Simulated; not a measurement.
# B_Mg in MgO (Fm-3m), charge 0

Wanted: the geometry of B_Mg at charge 0 in MgO (Fm-3m), and the states that it brings. We take a cell of 54 host atoms with 1 Mg taken out and 1 B put in.

Method: plane-wave PAW DFT, r2SCAN; relaxation and single points of a defect supercell.

## (1) The structure

The cell holds 54 atoms: 26 Mg, 27 O and 1 B. Its edges and angles: a = 8.925 Å, b = 8.925 Å, c = 8.925 Å, α = 60.0°, β = 60.0°, γ = 60.0°. It derives from MgO (space group Fm-3m). Nearest the centre at fractional (0.667, 0.667, 0.333): B51 at 0.00 Å, O28 at 2.10 Å, O44 at 2.10 Å, O32 at 2.10 Å, O34 at 2.10 Å, O46 at 2.10 Å, O50 at 2.10 Å, Mg9 at 2.98 Å.

Structure file:

```xyz
54
Lattice="0.0000 6.3112 6.3112 6.3112 0.0000 6.3112 6.3112 6.3112 0.0000" Properties=species:S:1:pos:R:3 pbc="T T T"
Mg    0.0000    0.0000    0.0000
O     2.1037    2.1037    2.1037
Mg    2.1037    2.1037    0.0000
O     4.2075    4.2075    2.1037
Mg    4.2075    4.2075    0.0000
O     6.3112    6.3112    2.1037
Mg    2.1037    0.0000    2.1037
O     4.2075    2.1037    4.2075
Mg    4.2075    2.1037    2.1037
O     6.3112    4.2075    4.2075
Mg    6.3112    4.2075    2.1037
O     8.4150    6.3112    4.2075
Mg    4.2075    0.0000    4.2075
O     6.3112    2.1037    6.3112
Mg    6.3112    2.1037    4.2075
O     8.4150    4.2075    6.3112
Mg    8.4150    4.2075    4.2075
O    10.5187    6.3112    6.3112
Mg    0.0000    2.1037    2.1037
O     2.1037    4.2075    4.2075
Mg    2.1037    4.2075    2.1037
O     4.2075    6.3112    4.2075
Mg    4.2075    6.3112    2.1037
O     6.3112    8.4150    4.2075
Mg    2.1037    2.1037    4.2075
O     4.2075    4.2075    6.3112
Mg    4.2075    4.2075    4.2075
O     6.3112    6.3112    6.3112
Mg    6.3112    6.3112    4.2075
O     8.4150    8.4150    6.3112
Mg    4.2075    2.1037    6.3112
O     6.3112    4.2075    8.4150
Mg    6.3112    4.2075    6.3112
O     8.4150    6.3112    8.4150
Mg    8.4150    6.3112    6.3112
O    10.5187    8.4150    8.4150
Mg    0.0000    4.2075    4.2075
O     2.1037    6.3112    6.3112
Mg    2.1037    6.3112    4.2075
O     4.2075    8.4150    6.3112
Mg    4.2075    8.4150    4.2075
O     6.3112   10.5187    6.3112
Mg    2.1037    4.2075    6.3112
O     4.2075    6.3112    8.4150
Mg    4.2075    6.3112    6.3112
O     6.3112    8.4150    8.4150
Mg    6.3112    8.4150    6.3112
O     8.4150   10.5187    8.4150
Mg    4.2075    4.2075    8.4150
O     6.3112    6.3112   10.5187
B     6.3112    6.3112    8.4150
O     8.4150    8.4150   10.5187
Mg    8.4150    8.4150    8.4150
O    10.5187   10.5187   10.5187
```

The host's dielectric constants go in as inputs: 3.24 for the electrons alone, 10.37 with the ions, from a response run on this crystal (DFPT, PBEsol) at that run's own cell.

The cell's shortest repeat is 8.9 Å.

The run is spin-polarised, with the moment locked to 1 μB.

## (2) Relaxation, r2SCAN

Each atom starts 0.05 Å or so off its site in a random direction: a symmetric start keeps its symmetry, and would miss off-centre moves and Jahn–Teller distortions. Forces are taken at one point at (¼, ¼, ¼). The electron count is odd, so at least one spin is unpaired; this run locks the moment at 1 μB.

q0_M1.relax/input.yaml

```yaml
crystal:
  lattice:
    - [0.0, 2.10374764, 2.10374764]
    - [2.10374764, 0.0, 2.10374764]
    - [2.10374764, 2.10374764, 0.0]
  atoms:
    - { symbol: Mg, position: [0.0, 0.0, 0.0] }
    - { symbol: O, position: [0.5, 0.5, 0.5] }
  supercell: [3, 3, 3]
  defects: [{ substitution: { at: 50, symbol: B } }]
basis:
  ecutwfc: 500
  xc_grid: 2
hamiltonian:
  xc: r2scan
  pseudopotentials: { kind: paw, paw: { folder: soft_1 } }
kpoints:
  mp_grid: { grid: [1, 1, 1], shift: [0.25, 0.25, 0.25] }
magnetization:
  spin_polarized: true
  initial_magnetization: 1
  spin_locking: { lock_magnetization: hard }
scf:
  occupations: { method: fixed }
  max_iter: 80
output:
  forces: true
  charged_corrections: { epsilon: 3.24, static_epsilon: 10.37 }
relax:
  f_tol: 0.02
  max_steps: 80
  random_displacement: { amplitude: 0.05, seed: 9709 }
checkpoint:
  write: "../q0_M1.relax.run"
  compress: false
  write_wavefunctions: true
  write_every: 100000
```

Command:

```
dft run input.yaml --threads 4 --pin off --max-ram 7536MiB --backend cpu --events-out ev --progress --plain --runs-dir out
```

Numbers of over 12 decimals in the logs are rounded to 6 here.

Output:

```text
[... repeated set-up lines and file paths are left out, and long positions are rounded to six places ...]
Warning: This run holds its total moment fixed (magnetization.spin_locking.lock_magnetization: hard) and mixes its density by anderson or broyden (scf.mixing.algorithm, typed or taken by auto). [...]
Engine: dft, aarch64-unknown-linux-gnu
Pseudopotentials: kind: paw
Pseudopotential: Mg, paw, valence charge 10, recommended cutoff 500 eV (meta_gga), soft_1/Mg.paw
Pseudopotential: O, paw, valence charge 6, recommended cutoff 500 eV (meta_gga), soft_1/O.paw
Pseudopotential: B, paw, valence charge 3, recommended cutoff 500 eV (meta_gga), soft_1/B.paw
Functional definition: r2SCAN
  parameter k0 = 0.174
  parameter k1 = 0.065
  parameter a1 = 4.9479
  exchange = r2scan_x(k0 = k0, k1 = k1, a1 = a1)
  correlation = r2scan_c
Crystal: 54 atoms, lattice volume = 502.776 Å³
Basis set: ecut = 500 eV, 12675 PW (Γ), exchange–correlation on 144×144×144 points (8 copies of the dense FFT grid, shifted against one another)
Bands: 267, of which v1, the nominal top of the filled ones, is band 213 counted from 1 (212 counted from 0)
Symmetry: 1 space group operations
k-points: 1
Non-local potential: Mg, projectors of the file, l = 0: 3, l = 1: 2, l = 2: 1
Non-local potential: O, projectors of the file, l = 0: 2, l = 1: 2, l = 2: 1
Non-local potential: B, projectors of the file, l = 0: 2, l = 1: 2, l = 2: 1
PAW form: soft (Blöchl's): semilocal exchange-correlation on the pseudo side does not see the compensation charge
PAW frozen core: Mg, regenerated for the run's functional (the file was generated under x = pbe(κ = 0.804, μ = 0.219515), c = pbe(β = 0.066725))
PAW frozen core: O, regenerated for the run's functional (the file was generated under x = pbe(κ = 0.804, μ = 0.219515), c = pbe(β = 0.066725))
PAW frozen core: B, regenerated for the run's functional (the file was generated under x = pbe(κ = 0.804, μ = 0.219515), c = pbe(β = 0.066725))
PAW one-centre angular grid: Mg, 302 points (default); XC on 224 Gauss nodes
PAW one-centre angular grid: O, 302 points (default); XC on 160 Gauss nodes
PAW one-centre angular grid: B, 302 points (default); XC on 223 of its mesh's 2233 points in the sphere
Initial density: superposition of atomic densities (chi_scale 0.1, normalization cell, long waves kept (reshape's long-wave potential 0.28 eV rms))
Starting moments: Σ|m| = 1 μB on 54 of 54 sites
Initial wavefunctions: pseudopotential atomic-orbital guess
Functional: x = r2scan, c = r2scan; τ floored in thin density (d = 2e-4 eV/Å³)
SCF iter   1: F=—  HF=-65666.610735 eV  |F-HF|=—  |Δ(HF+E_count)|=         —  Δρ=4.37e-2 (↑3.94e-2 ↓4.37e-2)  dr2=3.00e1  dr2_τ=4.99e-1  dr2_m=2.83e-2  M=1.000 μB ∫|m|=1.001 μB  β_m=1.20  ethr=3.10e-3  ⟨swp⟩=4.0  Hψ=1536  notcnv=0  defer=104
preconditioner: auto → Resta (q_TF=auto, 2.653 Å⁻¹)  ε∞=3.1  [insulator: Δε(μ)=1.475 eV  Ē_g=16.995 eV  n_scr=168 (ndim 8)  ℏωp=24.4 eV  f_vac=0.000  ε∞_Penn≈3.1]
spin=Collinear: Resta preconditioning applied to the charge; magnetization (m = ρ↑ − ρ↓) channel mixes plain (no charge-response kernel on spin).
SCF iter   2: F=—  HF=-65670.111847 eV  |F-HF|=—  |Δ(HF+E_count)|=    3.50e0  Δρ=2.85e-2 (↑2.85e-2 ↓2.85e-2)  dr2=1.13e1  dr2_τ=8.82e-2  dr2_m=4.36e-2  M=1.000 μB ∫|m|=1.072 μB  β_m=1.20  ethr=3.10e-3  ⟨swp⟩=3.0  Hψ=1000  notcnv=0  defer=102  κ⁻¹=1.0e0(r=1)
SCF iter   3: F=—  HF=-65672.911580 eV  |F-HF|=—  |Δ(HF+E_count)|=    2.80e0  Δρ=1.34e-2 (↑1.28e-2 ↓1.34e-2)  dr2=2.15e0  dr2_τ=3.36e-2  dr2_m=2.15e-2  M=1.000 μB ∫|m|=1.221 μB  β_m=1.20  ethr=2.67e-3  ⟨swp⟩=3.5  Hψ=914  notcnv=0  defer=103  κ⁻¹=8.9e-2(r=2)
SCF iter   4: F=—  HF=-65674.439733 eV  |F-HF|=—  |Δ(HF+E_count)|=    1.53e0  Δρ=5.20e-3 (↑4.92e-3 ↓5.20e-3)  dr2=3.34e-1  dr2_τ=5.65e-3  dr2_m=6.79e-3  M=1.000 μB ∫|m|=1.128 μB  β_m=1.20  ethr=5.05e-4  ⟨swp⟩=2.5  Hψ=851  notcnv=0  defer=105  κ⁻¹=1.8e-2(r=3)
SCF iter   5: F=—  HF=-65674.644051 eV  |F-HF|=—  |Δ(HF+E_count)|=   2.04e-1  Δρ=2.65e-3 (↑2.65e-3 ↓2.55e-3)  dr2=9.84e-2  dr2_τ=1.44e-3  dr2_m=6.31e-4  M=1.000 μB ∫|m|=1.110 μB  β_m=1.20  ethr=7.86e-5  ⟨swp⟩=3.0  Hψ=604  notcnv=0  defer=105  κ⁻¹=4.3e-3(r=4)
SCF iter   6: F=—  HF=-65674.677129 eV  |F-HF|=—  |Δ(HF+E_count)|=   3.31e-2  Δρ=7.59e-4 (↑7.32e-4 ↓7.59e-4)  dr2=5.30e-3  dr2_τ=1.05e-4  dr2_m=3.91e-4  M=1.000 μB ∫|m|=1.112 μB  β_m=1.20  ethr=2.32e-5  ⟨swp⟩=3.0  Hψ=933  notcnv=0  defer=105  κ⁻¹=5.8e-4(r=5)
SCF iter   7: F=—  HF=-65674.682258 eV  |F-HF|=—  |Δ(HF+E_count)|=   5.13e-3  Δρ=4.88e-4 (↑4.88e-4 ↓4.85e-4)  dr2=2.29e-3  dr2_τ=4.27e-5  dr2_m=1.69e-5  M=1.000 μB ∫|m|=1.116 μB  β_m=1.20  ethr=1.25e-6  ⟨swp⟩=2.0  Hψ=703  notcnv=0  defer=105  κ⁻¹=7.8e-5(r=6)
SCF iter   8: F=—  HF=-65674.685668 eV  |F-HF|=—  |Δ(HF+E_count)|=   3.41e-3  Δρ=2.15e-4 (↑2.02e-4 ↓2.15e-4)  dr2=4.10e-4  dr2_τ=9.12e-6  dr2_m=1.47e-5  M=1.000 μB ∫|m|=1.116 μB  β_m=1.20  ethr=5.40e-7  ⟨swp⟩=2.0  Hψ=601  notcnv=0  defer=105  κ⁻¹=1.8e-5(r=7)
SCF iter   9: F=—  HF=-65674.686453 eV  |F-HF|=—  |Δ(HF+E_count)|=   7.85e-4  Δρ=8.30e-5 (↑8.30e-5 ↓7.68e-5)  dr2=7.96e-5  dr2_τ=1.52e-6  dr2_m=3.19e-6  M=1.000 μB ∫|m|=1.115 μB  β_m=1.20  ethr=9.65e-8  ⟨swp⟩=2.0  Hψ=655  notcnv=0  defer=105  κ⁻¹=3.4e-6(r=8)
SCF iter  10: F=—  HF=-65674.686511 eV  |F-HF|=—  |Δ(HF+E_count)|=   5.74e-5  Δρ=4.56e-5 (↑4.22e-5 ↓4.56e-5)  dr2=2.53e-5  dr2_τ=4.35e-7  dr2_m=3.00e-7  M=1.000 μB ∫|m|=1.115 μB  β_m=1.20  ethr=1.87e-8  ⟨swp⟩=2.0  Hψ=652  notcnv=0  defer=105  κ⁻¹=1.8e-6(r=8)
SCF iter  11: F=—  HF=-65674.686534 eV  |F-HF|=—  |Δ(HF+E_count)|=   2.29e-5  Δρ=2.38e-5 (↑2.13e-5 ↓2.38e-5)  dr2=5.58e-6  dr2_τ=1.03e-7  dr2_m=2.29e-7  M=1.000 μB ∫|m|=1.115 μB  β_m=1.20  ethr=2.35e-9  ⟨swp⟩=3.0  Hψ=1380  notcnv=0  κ⁻¹=3.2e-6(r=8)
SCF iter  12: F=-65674.686542 eV  HF=-65674.686541 eV  |F-HF|=9.23e-7  |Δ(HF+E_count)|=   7.26e-6  Δρ=8.83e-6 (↑8.77e-6 ↓8.83e-6)  dr2=7.49e-7  dr2_τ=2.15e-8  dr2_m=3.23e-8  M=1.000 μB ∫|m|=1.115 μB  ethr=1.31e-9  ⟨swp⟩=3.5  Hψ=1182  notcnv=0
SCF 1 converged in 12 iterations: F = -65674.686542 eV  dr2 = 7.49e-7
  greatest PAW one-centre occupation: 1.000 electrons in one spin orbital (limit 2), on the Mg atom at site 24 (counted from 0), in its partial waves of l = 0
relax step   1: F+E_penalty+E_count = -65674.68654173 eV  Δ(F+E_penalty+E_count) = +0.000e0 eV  max|allowed force component| = 1.024e0 eV/Å  Δτ_max = 0.0000 Å  (12 SCF iters, dr2 threshold 1.00e-5 eV, accepted)
[... the SCF cycles and remarks between the steps are left out from here to the last step ...]
[...]
relax step  10: F+E_penalty+E_count = -65677.95566581 eV  Δ(F+E_penalty+E_count) = -8.230e-2 eV  max|allowed force component| = 1.238e-1 eV/Å  Δτ_max = 0.0853 Å  (6 SCF iters, dr2 threshold 1.00e-4 eV, accepted)
relax step  11: F+E_penalty+E_count = -65677.95510055 eV  Δ(F+E_penalty+E_count) = +5.653e-4 eV  max|allowed force component| = 1.273e-1 eV/Å  Δτ_max = 0.0188 Å  (7 SCF iters, dr2 threshold 9.58e-7 eV, rejected (line search))
SCF iter   1: F=—  HF=-65677.957833 eV  |F-HF|=—  |Δ(HF+E_count)|=         —  Δρ=3.28e-4 (↑3.28e-4 ↓2.93e-4)  dr2=1.33e-3  dr2_τ=4.55e-3  dr2_m=2.19e-5  M=1.000 μB ∫|m|=1.085 μB  β_m=1.20  ethr=3.46e-6  ⟨swp⟩=5.0  Hψ=947  notcnv=0  defer=105
SCF iter   2: F=—  HF=-65677.958082 eV  |F-HF|=—  |Δ(HF+E_count)|=   2.49e-4  Δρ=2.10e-4 (↑2.10e-4 ↓2.09e-4)  dr2=6.56e-4  dr2_τ=8.49e-6  dr2_m=3.52e-7  M=1.000 μB ∫|m|=1.085 μB  β_m=1.20  ethr=3.14e-7  ⟨swp⟩=2.0  Hψ=789  notcnv=0  defer=105  κ⁻¹=1.0e0(r=1)
SCF iter   3: F=—  HF=-65677.958049 eV  |F-HF|=—  |Δ(HF+E_count)|=   3.26e-5  Δρ=1.17e-4 (↑1.17e-4 ↓1.17e-4)  dr2=1.97e-4  dr2_τ=2.93e-6  dr2_m=1.98e-7  M=1.000 μB ∫|m|=1.085 μB  β_m=1.20  ethr=1.54e-7  ⟨swp⟩=2.0  Hψ=621  notcnv=0  defer=100  κ⁻¹=3.2e-2(r=2)
SCF iter   4: F=—  HF=-65677.958080 eV  |F-HF|=—  |Δ(HF+E_count)|=   3.03e-5  Δρ=3.90e-5 (↑3.87e-5 ↓3.90e-5)  dr2=1.97e-5  dr2_τ=3.03e-7  dr2_m=3.15e-8  M=1.000 μB ∫|m|=1.085 μB  β_m=1.20  ethr=4.63e-8  ⟨swp⟩=2.0  Hψ=846  notcnv=0  defer=94  κ⁻¹=1.4e-3(r=3)
SCF iter   5: F=—  HF=-65677.958655 eV  |F-HF|=—  |Δ(HF+E_count)|=   5.75e-4  Δρ=1.49e-5 (↑1.49e-5 ↓1.40e-5)  dr2=2.38e-6  dr2_τ=4.37e-8  dr2_m=4.16e-8  M=1.000 μB ∫|m|=1.085 μB  β_m=1.20  ethr=4.63e-9  ⟨swp⟩=2.0  Hψ=808  notcnv=0  defer=94  κ⁻¹=2.8e-4(r=4)
SCF iter   6: F=—  HF=-65677.958656 eV  |F-HF|=—  |Δ(HF+E_count)|=   7.01e-7  Δρ=9.24e-6 (↑8.33e-6 ↓9.24e-6)  dr2=8.17e-7  dr2_τ=1.60e-8  dr2_m=8.01e-9  M=1.000 μB ∫|m|=1.085 μB  β_m=1.20  ethr=5.59e-10  ⟨swp⟩=2.0  Hψ=580  notcnv=0  defer=94  κ⁻¹=7.9e-5(r=5)
SCF iter   7: F=—  HF=-65677.958656 eV  |F-HF|=—  |Δ(HF+E_count)|=   3.97e-7  Δρ=3.19e-6 (↑3.19e-6 ↓2.81e-6)  dr2=8.51e-8  dr2_τ=2.59e-9  dr2_m=2.44e-9  M=1.000 μB ∫|m|=1.085 μB  β_m=1.20  ethr=2.35e-11  ⟨swp⟩=2.0  Hψ=1674  notcnv=0  κ⁻¹=1.4e-5(r=6)
SCF iter   8: F=-65677.958656 eV  HF=-65677.958656 eV  |F-HF|=1.55e-8  |Δ(HF+E_count)|=   7.38e-8  Δρ=1.44e-6 (↑1.32e-6 ↓1.44e-6)  dr2=2.02e-8  dr2_τ=5.96e-10  dr2_m=1.82e-10  M=1.000 μB ∫|m|=1.085 μB  ethr=2.00e-11  ⟨swp⟩=3.0  Hψ=1278  notcnv=0
SCF 12 converged in 8 iterations: F = -65677.958656 eV  dr2 = 2.02e-8
relax step  12: F+E_penalty+E_count = -65677.95865628 eV  Δ(F+E_penalty+E_count) = -2.990e-3 eV  max|allowed force component| = 1.727e-2 eV/Å  Δτ_max = 0.0093 Å  (8 SCF iters, accepted)
NSCF: frozen V_eff on 1 k-points
the band table was solved once a step of the walk had ended and its energy, with any forces and stress, was formed, with the checks that follow a solve (2257 applications of the Hamiltonian). They found nothing against the state; [...]
iter 1 solved again at ethr=4.73e-12 eV; its pass at ethr=3.10e-3 eV (dr2=2.01e-8 eV) is discarded
SCF iter   1: F=—  HF=-65677.958656 eV  |F-HF|=—  |Δ(HF+E_count)|=         —  Δρ=1.44e-6 (↑1.32e-6 ↓1.44e-6)  dr2=2.02e-8  dr2_τ=5.97e-10  dr2_m=1.82e-10  M=1.000 μB ∫|m|=1.085 μB  β_m=1.20  ethr=4.73e-12  ⟨swp⟩=1.0  Hψ=1490  notcnv=0
SCF iter   2: F=-65677.958656 eV  HF=-65677.958656 eV  |F-HF|=1.01e-8  |Δ(HF+E_count)|=   9.08e-9  Δρ=1.00e-6 (↑9.93e-7 ↓1.00e-6)  dr2=1.01e-8  dr2_τ=3.22e-10  dr2_m=1.81e-11  M=1.000 μB ∫|m|=1.085 μB  ethr=4.73e-12  ⟨swp⟩=2.5  Hψ=968  notcnv=0
SCF 13 converged in 2 iterations: F = -65677.958656 eV  dr2 = 1.01e-8
NSCF: frozen V_eff on 1 k-points
the band table was solved once a step of the walk had ended and its energy, with any forces and stress, was formed, with the checks that follow a solve (1569 applications of the Hamiltonian). They found nothing against the state; [...]
SCF converged after 2 iterations
Stability not checked: this state was not tested for a lower state beside it, because the mixer in use, unlike msr1, does not test its closes by its own steps (another_mixer; see scf.mixing.algorithm and scf.lower_state_search)
Magnetization: 1.0000 μB (213.0000 up, 212.0000 down)
Absolute magnetization: 1.0854 μB (∫|ρ↑−ρ↓|, with the PAW one-centre terms)
Spin contamination: 0.0042 ħ² per cell (⟨S²⟩ above its minimum at these occupations)
Per-site moments (μB) at R_I (Å): [(0.00153132, 0.806265), (0.00148835, 0.831816), (0.000128413, 0.857848), [... 51 left out ...]
Free energy (F): -65677.958656 eV
Harris-Foulkes:  -65677.958656 eV  (|F-HF|=1.01e-8)
Internal energy: -65677.958656 eV  (E = F + TS)
E sigma→0 (E₀):  -65677.958656 eV
Fermi energy:    11.746957 (↑ 11.746957, ↓ 7.764681) eV
--- Per-component energies (eV) ---
  E_band       = -8191.372840
  E_kinetic    = 6580.725721
  E_local      = -45034.599287  (includes V_loc(G=0)·N_el)
  E_nonlocal   = 6474.447303
  E_hartree    = 15056.499002
  E_xc         = -2668.885836
  E_vxc        = -3840.824630  (∫ρ·V_xc dr)
  E_paw        = -12444.534391  (= ΣΔE_a)
  E_vpaw       = -2729.159973  (= ΣTr[D̂ρ^β])
  E_aug_tail   = 0.007229  (compensation charges beyond the density's cutoff)
  E_vtau       = 245.032797  (kinetic-family band-sum trace: ∫τ·v_τ [+ j·A + Jᵃ·Aᵃ] dr)
  E_ewald      = -33640.056136
  E_core_change = -1.562262  (= ΣΔE_core)
  E_smearing   = -0.000000  (= −TS)
  E_closure    = -0.000000  (closes the sum)
  Σ components = -65677.958656   (vs F -65677.958656, Δ=0.00e0)
--- Forces (eV/Å), atoms counted from 1 ---
  atom   1  Mg    -0.00180236     0.00190727     0.00013667
  atom   2  O     -0.00049544    -0.00151186    -0.00054364
  [... 25 atoms left out ...]
  atom  28  O     -0.00915953     0.00717332    -0.01699309
  [... 3 atoms left out ...]
  atom  32  O     -0.00542396    -0.01062874     0.00551860
  [... 1 atom left out ...]
  atom  34  O      0.01640301     0.00532068     0.00827170
  atom  35  Mg    -0.00668569     0.00327143     0.00173378
  [... 8 atoms left out ...]
  atom  44  O      0.00830688    -0.00154131    -0.00079512
  [... 1 atom left out ...]
  atom  46  O     -0.00037866    -0.00806310    -0.00072991
  atom  47  Mg     0.00062386    -0.00328608     0.00171833
  [... 2 atoms left out ...]
  atom  50  O      0.00048636    -0.00225562    -0.00626156
  atom  51  B     -0.00773057    -0.00047219     0.01543378
  [... 1 atom left out ...]
  atom  53  Mg    -0.00285993    -0.00097133    -0.00167839
  [... 1 atom left out ...]
  max |Σ_I F_I| component: 1.47e-2 eV/Å
--- Band table (eV) ---
  k-point 0 ↑: bands = ["-67.7895", "-67.7854", "-67.7837", "-67.4722", [... 259 left out ...] "21.1115", "21.1466", "21.2077", "21.2185"]
  k-point 0 ↓: bands = ["-67.7881", "-67.7840", "-67.7822", "-67.4725", [... 259 left out ...] "21.1401", "21.1666", "21.2353", "21.2794"]
--- Relaxed structure (12 steps of the walk, 10 accepted, 0 SCFs on fresh bases) ---
  F+E_penalty+E_count = -65677.95865628 eV   max|allowed force component| = 1.727e-2 eV/Å
  atoms:
    - { symbol: Mg, position: [0.005118, 0.001275, -0.002524] }
    - { symbol: O, position: [0.172485, 0.162572, 0.164878] }
    [... 25 atoms left out ...]
    - { symbol: O, position: [0.503831, 0.533618, 0.482333] }
    [... 3 atoms left out ...]
    - { symbol: O, position: [0.503913, 0.815435, 0.200426] }
    [... 1 atom left out ...]
    - { symbol: O, position: [0.503179, 0.815130, 0.482054] }
    - { symbol: Mg, position: [0.321694, 0.667893, 0.677131] }
    [... 8 atoms left out ...]
    - { symbol: O, position: [0.849964, 0.485508, 0.152304] }
    [... 1 atom left out ...]
    - { symbol: O, position: [0.849900, 0.485601, 0.513638] }
    - { symbol: Mg, position: [0.675310, 0.338546, 0.662927] }
    [... 2 atoms left out ...]
    - { symbol: O, position: [0.849884, 0.846811, 0.152429] }
    - { symbol: B, position: [0.573912, 0.697888, 0.364959] }
    [... 1 atom left out ...]
    - { symbol: Mg, position: [0.675361, 0.657868, 0.662968] }
    [... 1 atom left out ...]
```

It took 5.1 min on 4 threads of Arm Neoverse V1, shared host; peak memory 2.4 GiB.

Step by step:

| step | energy less that of the first step (eV) | largest force component (eV/Å) |
| --- | --- | --- |
| 1 | 0.0000 | 1.0241 |
| 2 | -0.6006 | 0.8967 |
| 3 | -1.0552 | 1.6832 |
| 4 | -1.7952 | 1.9380 |
| 5 | -1.7738 | 7.5723 |
| 6 | -2.2803 | 1.2943 |
| 7 | -2.6138 | 1.1228 |
| 8 | -3.0012 | 1.3059 |
| 9 | -3.1868 | 0.8769 |
| 10 | -3.2691 | 0.1238 |
| 11 | -3.2686 | 0.1273 |
| 12 | -3.2721 | 0.0173 |

Relaxation steps 5, 11 were tried and not accepted.

The atoms that moved most (Å, from the sites as typed, ahead of the random displacement, the mean shift of all atoms taken out):

| atom | dx | dy | dz | length |
| --- | --- | --- | --- | --- |
| B51 | 0.392 | -0.390 | -0.391 | 0.677 |
| O34 | -0.233 | -0.097 | -0.098 | 0.271 |
| O32 | 0.095 | 0.234 | -0.091 | 0.269 |
| O28 | 0.096 | -0.091 | 0.233 | 0.268 |
| O44 | -0.187 | 0.010 | 0.010 | 0.188 |
| O46 | -0.010 | 0.187 | 0.011 | 0.187 |
| O50 | -0.010 | 0.011 | 0.186 | 0.187 |
| Mg15 | -0.010 | -0.071 | -0.071 | 0.101 |

The largest force component ends at 0.0173 eV/Å, within the tolerance of 0.02 eV/Å. The energy fell by 3.27 eV, counted from the randomly displaced start.

Neighbours of B51 at the end:

| atom | distance (Å) |
| --- | --- |
| O34 | 1.536 |
| O28 | 1.538 |
| O32 | 1.539 |
| Mg35 | 2.547 |
| Mg21 | 2.548 |
| Mg33 | 2.549 |
| O46 | 2.740 |
| O50 | 2.741 |
| O44 | 2.742 |

Among the atoms that came to bonding distance: O28–B51 1.54 Å (from 2.10); O32–B51 1.54 Å (from 2.10); O34–B51 1.54 Å (from 2.10).

(Part 1 of 2 ends here.)

[Logs are printed without paths, hosts, clocks, repeated set-up lines and the standing remarks that a program may print on its own settings, such as how far it seeks lower states.]

[Hosts, paths, dates, database ids (printed as entryN), source tags and the programs' standing remarks are cut or masked in the printed files.]

[A defect's name tells the site on which it was built; relaxed atoms can leave that site.]

[For some hosts the program warned that the k-mesh of the response run may be too coarse for force constants and the static dielectric constant; such warnings are not shown here.]
